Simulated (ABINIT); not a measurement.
# KBr (Pm-3m): G0W0 in ABINIT against the exchange cutoff

Wanted: the cheapest exchange cutoff that holds the gap of KBr (Pm-3m).

Program: ABINIT 10.8.3. Level of theory: LDA and many-body steps on it, plane waves. Results are calculated unless marked as measured.

### 1. Set-up

It takes space group Pm-3m (No. 221, cubic). Conventional cell: a = 4.043 Å, b = 4.043 Å, c = 4.043 Å, α = 90.00°, β = 90.00°, γ = 90.00°. Nearest to K lie 8 Br at 3.50 Å. Br has 8 K at 3.50 Å nearest. Farther neighbours and most contacts between anions are not listed.

Coordinates:

```cif
data_structure
_symmetry_space_group_name_H-M 'Pm-3m'
_symmetry_Int_Tables_number 221
_cell_length_a 4.0435
_cell_length_b 4.0435
_cell_length_c 4.0435
_cell_angle_alpha 90.000
_cell_angle_beta 90.000
_cell_angle_gamma 90.000
_cell_volume 66.11
loop_
_atom_site_label
_atom_site_type_symbol
_atom_site_symmetry_multiplicity
_atom_site_Wyckoff_symbol
_atom_site_fract_x
_atom_site_fract_y
_atom_site_fract_z
_atom_site_occupancy
K1 K 1 a 0.00000 0.00000 0.00000 1
Br1 Br 1 b 0.50000 0.50000 0.50000 1
```

The cell and positions are those that the Materials Project relaxed with its own functionals (PBE, PBE+U or r2SCAN), kept fixed. This is not the form that KBr usually takes at ambient conditions.

### 2. Screening, 2×2×2 mesh, 35 bands, screening to 106.1 eV

This step: ABINIT 10.8.3; RPA screening on LDA, plane waves, norm-conserving pseudopotentials.

The RPA dielectric matrix is built and inverted for each q.

The input, run.abi:

```
acell 3*1.0 Angstrom
rprim 
  4.043499000000 0.000000000000 0.000000000000
  0.000000000000 4.043499000000 0.000000000000
  0.000000000000 0.000000000000 4.043499000000
ntypat 2
znucl 19 35
natom 2
typat 1 2
xred 
  0.000000000000 0.000000000000 0.000000000000
  0.500000000000 0.500000000000 0.500000000000
pp_dirpath "pseudos"
pseudos "K.upf, Br.upf"
ecut 32
ngkpt 2 2 2
nshiftk 1
shiftk 0 0 0
kptopt 1
chksymbreak 0
istwfk *1
occopt 1
irdwfk 1
optdriver 3
nband 35
ecuteps 3.9
inclvkb 2
awtr 1
symchi 1
indata_prefix "in"
outdata_prefix "out"
tmpdata_prefix "tmp"
```

Run with:

```sh
$ OMP_NUM_THREADS=1 mpirun -n 4 abinit run.abi > log
```

Output:

```text
.Version 10.8.3 of ABINIT. v10.8.2 released Aug 2026.

 Symmetries : space group Pm -3 m (#221); Bravais cP (primitive cubic)
[... echo of the input left out ...]
== DATASET  1 ==================================================================
-   mpi_nproc: 4, omp_nthreads: 1 (-1 if OMP is not activated)

--- !DatasetInfo
iteration_state: {dtset: 1, }
dimensions: {natom: 2, nkpt: 4, mband: 35, nsppol: 1, nspinor: 1, nspden: 1, mpw: 3900, }
cutoff_energies: {ecut:  32.0, pawecutdg:  -1.0, }
electrons: {nelect:   1.60000000E+01, charge:   0.00000000E+00, occopt:   1.00000000E+00, tsmear:   1.00000000E-02, }

 SCREENING: Calculation of the susceptibility and dielectric matrices

 Based on a program developped by R.W. Godby, V. Olevano, G. Onida, and L. Reining.
 Incorporated in ABINIT by V. Olevano, G.-M. Rignanese, and M. Torrent.
.Using double precision arithmetic ; gwpc =  8

[... cell and pseudopotentials left out ...]
--------------------------------------------------------------------------------

 ==== K-mesh for the wavefunctions ====
 Number of points in the irreducible wedge :     4
[... list of points left out ...]
 Together with 48 symmetry operations and time-reversal symmetry
 yields     8 points in the full Brillouin Zone.

 ==== Q-mesh for the screening function ====
 Number of points in the irreducible wedge :     4
[... list of points left out ...]
 Together with 48 symmetry operations and time-reversal symmetry
 yields     8 points in the full Brillouin Zone.

 setmesh: FFT mesh size selected  =    27x   27x   27
          total number of points  =        19683

 vcoul_init : cutoff-mode = AUXILIARY_FUNCTION
 q-points for optical limit:   1
     1)      0.000010    0.000020    0.000030

- screening: taking advantage of time-reversal symmetry
- Maximum band index for partially occupied states nbvw = 8
- Remaining bands to be divided among processors   nbcw = 27
- Number of bands treated by each node ~6

 Number of electrons calculated from density =   16.0000; Expected =   16.0000
 average of density, n =  0.035863
 r_s =    1.8811
 omega_plasma =   18.2676 [eV]

 calculating chi0 at frequencies [eV] :
  1    0.000000E+00    0.000000E+00
  2    0.000000E+00    1.826759E+01

--------------------------------------------------------------------------------
  q-point number  1        q = ( 0.000000, 0.000000, 0.000000) [r.l.u.]
--------------------------------------------------------------------------------
[... chi0 elements left out ...]
 For q-point:  0.000010 0.000020 0.000030
  dielectric constant =   3.7564
  dielectric constant without local fields =   4.4117

  Average fulfillment of the sum rule on Im[epsilon] for q-point    1 :     47.39  [%]
[... wings left out ...]
  q-point number  2        q = ( 0.500000, 0.000000, 0.000000) [r.l.u.]
--------------------------------------------------------------------------------
[... chi0 elements left out ...]
  Average fulfillment of the sum rule on Im[epsilon] for q-point    2 :     62.77  [%]

 [... 2 further q-points ...]
```

Run time: 2.5 s. Hardware: 4 MPI ranks of Arm Neoverse V2, shared host; peak memory 0.11 GiB; 9.4 s of CPU time.

Numbers from this step:

```yaml
eps_infinity_with_local_fields_on_this_mesh_along_the_program_s_q_direction: 3.756
the_same_without_local_fields: 4.412
plasma_frequency: 18.27 eV
plane_waves_in_the_screening_matrix: 171
```

Local fields lower ε∞ by 15 %. On a Γ-centred mesh this coarse the value itself is usually too large, while a short band sum pulls it down.

### 3. 3.2 Ha

This step: G0W0 on LDA, plane waves, norm-conserving pseudopotentials.

Changes to run.abi since step 2:

```diff
@@ -23,8 +23,17 @@
 irdwfk 1
-optdriver 3
+optdriver 4
 nband 35
+gwcalctyp 0
+ecutsigx 3.2
+symsigma 1
+nkptgw 2
+kptgw 
+  0.5000000000 0.5000000000 0.0000000000
+  0.0000000000 0.0000000000 0.0000000000
+bdgw 
+  6 10
+  6 11
 ecuteps 3.9
-inclvkb 2
-awtr 1
-symchi 1
+irdscr 1
+ppmodel 1
 indata_prefix "in"
```

Output:

```text
.Version 10.8.3 of ABINIT. v10.8.2 released Aug 2026.

 Symmetries : space group Pm -3 m (#221); Bravais cP (primitive cubic)
[... echo of the input left out ...]
== DATASET  1 ==================================================================
-   mpi_nproc: 4, omp_nthreads: 1 (-1 if OMP is not activated)

--- !DatasetInfo
iteration_state: {dtset: 1, }
dimensions: {natom: 2, nkpt: 4, mband: 35, nsppol: 1, nspinor: 1, nspden: 1, mpw: 3900, }
cutoff_energies: {ecut:  32.0, pawecutdg:  -1.0, }
electrons: {nelect:   1.60000000E+01, charge:   0.00000000E+00, occopt:   1.00000000E+00, tsmear:   1.00000000E-02, }

 SIGMA: Calculation of the GW corrections

 Based on a program developped by R.W. Godby, V. Olevano, G. Onida, and L. Reining.
 Incorporated in ABINIT by V. Olevano, G.-M. Rignanese, and M. Torrent.
.Using double precision arithmetic ; gwpc =  8

[... cell and pseudopotentials left out ...]
--------------------------------------------------------------------------------

 ==== K-mesh for the wavefunctions ====
 Number of points in the irreducible wedge :     4
[... list of points left out ...]
 Together with 48 symmetry operations and time-reversal symmetry
 yields     8 points in the full Brillouin Zone.

 ==== Q-mesh for screening function ====
 Number of points in the irreducible wedge :     4
[... list of points left out ...]
 Together with 48 symmetry operations and time-reversal symmetry
 yields     8 points in the full Brillouin Zone.

 vcoul_init : cutoff-mode = AUXILIARY_FUNCTION
 q-points for optical limit:   1
     1)      0.000010    0.000020    0.000030
 setmesh: FFT mesh size selected  =    25x   25x   25
          total number of points  =        15625

 Number of electrons calculated from density =   16.0000; Expected =   16.0000
 average of density, n =  0.035863
 r_s =    1.8811
 omega_plasma =   18.2676 [eV]

 === KS Band Gaps ===
  >>>> For spin  1
   Minimum direct gap =   3.7415 [eV], located at k-point      :   0.0000  0.0000  0.0000
   Fundamental gap    =   3.4734 [eV], Top of valence bands at :   0.5000  0.5000  0.0000
                                       Bottom of conduction at :   0.0000  0.0000  0.0000
 SIGMA fundamental parameters:
 PLASMON POLE MODEL  1
 number of plane-waves for SigmaX                  123
 number of plane-waves for SigmaC and W            123
 number of plane-waves for wavefunctions          3887
 number of bands                                    35
 number of independent spin polarizations            1
 number of spinorial components                      1
 number of k-points in IBZ                           4
 number of q-points in IBZ                           4
 number of symmetry operations                      48
 number of k-points in BZ                            8
 number of q-points in BZ                            8
 number of frequencies for dSigma/dE                 9
 frequency step for dSigma/dE [eV]                0.25
 number of omega for Sigma on real axis              0
 max omega for Sigma on real axis  [eV]           0.00
 zcut for avoiding poles [eV]                     0.10

 EPSILON^-1 parameters (SCR file):
 dimension of the eps^-1 matrix on file            171
 dimension of the eps^-1 matrix used               123
 number of plane-waves for wavefunctions          3887
 number of bands                                    35
 number of q-points in IBZ                           4
 number of frequencies                               2
 number of real frequencies                          1
 number of imag frequencies                          1

 matrix elements of self-energy operator (all in [eV])

 Perturbative Calculation

--- !SelfEnergy_ee
iteration_state: {dtset: 1, }
kpoint     : [   0.500,    0.500,    0.000, ]
spin       : 1
KS_gap     :    4.912
QP_gap     :    7.305
Delta_QP_KS:    2.393
data: !SigmaeeData |
     Band     E0 <VxcDFT>   SigX SigC(E0)      Z dSigC/dE  Sig(E)    E-E0       E
        6  -0.485 -11.786 -15.294   2.553   0.832  -0.202 -12.581  -0.795  -1.280
        7  -0.485 -11.786 -15.294   2.553   0.832  -0.202 -12.581  -0.795  -1.280
        8   0.934 -12.877 -16.317   2.706   0.812  -0.231 -13.473  -0.596   0.338
        9   5.846  -7.855  -2.841  -2.898   0.849  -0.178  -6.058   1.797   7.643
       10   7.173  -9.021  -3.433  -2.881   0.846  -0.182  -6.731   2.290   9.463

--- !SelfEnergy_ee
iteration_state: {dtset: 1, }
kpoint     : [   0.000,    0.000,    0.000, ]
spin       : 1
KS_gap     :    3.741
QP_gap     :    5.995
Delta_QP_KS:    2.253
data: !SigmaeeData |
     Band     E0 <VxcDFT>   SigX SigC(E0)      Z dSigC/dE  Sig(E)    E-E0       E
        6   0.666 -12.659 -16.100   2.672   0.812  -0.231 -13.283  -0.624   0.042
        7   0.666 -12.659 -16.100   2.672   0.812  -0.231 -13.283  -0.624   0.042
        8   0.666 -12.659 -16.100   2.672   0.812  -0.231 -13.283  -0.624   0.042
        9   4.407  -7.880  -2.971  -2.988   0.848  -0.179  -6.251   1.629   6.037
       10   6.528  -8.328  -3.009  -2.847   0.849  -0.178  -6.231   2.097   8.625
       11   6.528  -8.328  -3.009  -2.847   0.849  -0.178  -6.231   2.097   8.625

== END DATASET(S) ==============================================================
================================================================================

 -outvars: echo values of variables after computation  --------
           etotal      0.0000000000E+00
            nband          35
             nkpt           4
          spgroup         221
 [... the other variables as echoed above ...]

 Calculation completed.
```

The job ended after 2.3 s (4 MPI ranks; peak memory 0.1 GiB; 8.8 s of CPU time).

This step gave:

- G0W0 gap on the points computed: 5.699 eV
- starting gap on the mesh: 3.473 eV
- k of the valence top: 0.5, 0.5, 0
- k of the conduction bottom: 0, 0, 0
- Z at the valence top: 0.812
- Z at the conduction bottom: 0.848
- least direct G0W0 gap on the computed points: 5.995 eV

### 4. 6.4 Ha

Changes to run.abi since step 3:

```diff
@@ -26,3 +26,3 @@
 gwcalctyp 0
-ecutsigx 3.2
+ecutsigx 6.4
 symsigma 1
```

Output:

```text
.Version 10.8.3 of ABINIT. v10.8.2 released Aug 2026.

 Symmetries : space group Pm -3 m (#221); Bravais cP (primitive cubic)
[... echo of the input left out ...]
== DATASET  1 ==================================================================
-   mpi_nproc: 4, omp_nthreads: 1 (-1 if OMP is not activated)

--- !DatasetInfo
iteration_state: {dtset: 1, }
dimensions: {natom: 2, nkpt: 4, mband: 35, nsppol: 1, nspinor: 1, nspden: 1, mpw: 3900, }
cutoff_energies: {ecut:  32.0, pawecutdg:  -1.0, }
electrons: {nelect:   1.60000000E+01, charge:   0.00000000E+00, occopt:   1.00000000E+00, tsmear:   1.00000000E-02, }

 SIGMA: Calculation of the GW corrections

 Based on a program developped by R.W. Godby, V. Olevano, G. Onida, and L. Reining.
 Incorporated in ABINIT by V. Olevano, G.-M. Rignanese, and M. Torrent.
.Using double precision arithmetic ; gwpc =  8

[... cell and pseudopotentials left out ...]
--------------------------------------------------------------------------------

 ==== K-mesh for the wavefunctions ====
 Number of points in the irreducible wedge :     4
[... list of points left out ...]
 Together with 48 symmetry operations and time-reversal symmetry
 yields     8 points in the full Brillouin Zone.

 ==== Q-mesh for screening function ====
 Number of points in the irreducible wedge :     4
[... list of points left out ...]
 Together with 48 symmetry operations and time-reversal symmetry
 yields     8 points in the full Brillouin Zone.

 vcoul_init : cutoff-mode = AUXILIARY_FUNCTION
 q-points for optical limit:   1
     1)      0.000010    0.000020    0.000030
 setmesh: FFT mesh size selected  =    27x   27x   27
          total number of points  =        19683

 Number of electrons calculated from density =   16.0000; Expected =   16.0000
[...]
number of omega for Sigma on real axis              0
 max omega for Sigma on real axis  [eV]           0.00
 zcut for avoiding poles [eV]                     0.10

 EPSILON^-1 parameters (SCR file):
 dimension of the eps^-1 matrix on file            171
 dimension of the eps^-1 matrix used               171
 number of plane-waves for wavefunctions          3887
 number of bands                                    35
 number of q-points in IBZ                           4
 number of frequencies                               2
 number of real frequencies                          1
 number of imag frequencies                          1

 matrix elements of self-energy operator (all in [eV])

 Perturbative Calculation

--- !SelfEnergy_ee
iteration_state: {dtset: 1, }
kpoint     : [   0.500,    0.500,    0.000, ]
spin       : 1
KS_gap     :    4.912
QP_gap     :    7.315
Delta_QP_KS:    2.403
data: !SigmaeeData |
     Band     E0 <VxcDFT>   SigX SigC(E0)      Z dSigC/dE  Sig(E)    E-E0       E
        6  -0.485 -11.786 -15.562   2.557   0.831  -0.204 -12.799  -1.013  -1.498
        7  -0.485 -11.786 -15.562   2.557   0.831  -0.204 -12.799  -1.013  -1.498
        8   0.934 -12.877 -16.604   2.715   0.811  -0.233 -13.698  -0.821   0.113
[...]
--- !SelfEnergy_ee
iteration_state: {dtset: 1, }
kpoint     : [   0.000,    0.000,    0.000, ]
spin       : 1
KS_gap     :    3.741
QP_gap     :    6.019
Delta_QP_KS:    2.278
data: !SigmaeeData |
     Band     E0 <VxcDFT>   SigX SigC(E0)      Z dSigC/dE  Sig(E)    E-E0       E
[...]
10   6.528  -8.328  -3.267  -2.842   0.848  -0.179  -6.445   1.883   8.410
       11   6.528  -8.328  -3.267  -2.842   0.848  -0.179  -6.445   1.883   8.410

== END DATASET(S) ==============================================================
================================================================================

 -outvars: echo values of variables after computation  --------
           etotal      0.0000000000E+00
            nband          35
             nkpt           4
          spgroup         221
 [... the other variables as echoed above ...]

 Calculation completed.
```

The job ended after 2.6 s (4 MPI ranks; peak memory 0.11 GiB; 10 s of CPU time).

This step gave:

* G0W0 gap on the points computed: 5.72 eV
* starting gap on the mesh: 3.473 eV
* k of the valence top: 0.5, 0.5, 0
* k of the conduction bottom: 0, 0, 0
* Z at the valence top: 0.811
* Z at the conduction bottom: 0.848
* least direct G0W0 gap on the computed points: 6.019 eV

(Continued in part 2 of 2.)

[Paths, hosts, dates, memory and timing lines, banners, echoed tables and standing remarks are left out of the program output.]

[Logs are printed without paths, hosts, clocks, repeated set-up lines and the standing remarks that a program may print on its own settings, such as how far it seeks lower states.]

[Runs of the session that timed out or met a known fault of the program may be left out.]

[Hosts, paths, dates, database ids (printed as entryN), source tags and the programs' standing remarks are cut or masked in the printed files.]

[G0W0 gaps are taken among the corrected bands and points alone; a level outside them can change the order at an edge.]

[Where the unnamed code stands beside ABINIT at settings called matched, ABINIT's density can come from a denser mesh and the files from another edition; pairs whose starting gaps differed by over 0.03 eV were left out, so agreement reads better than it is.]
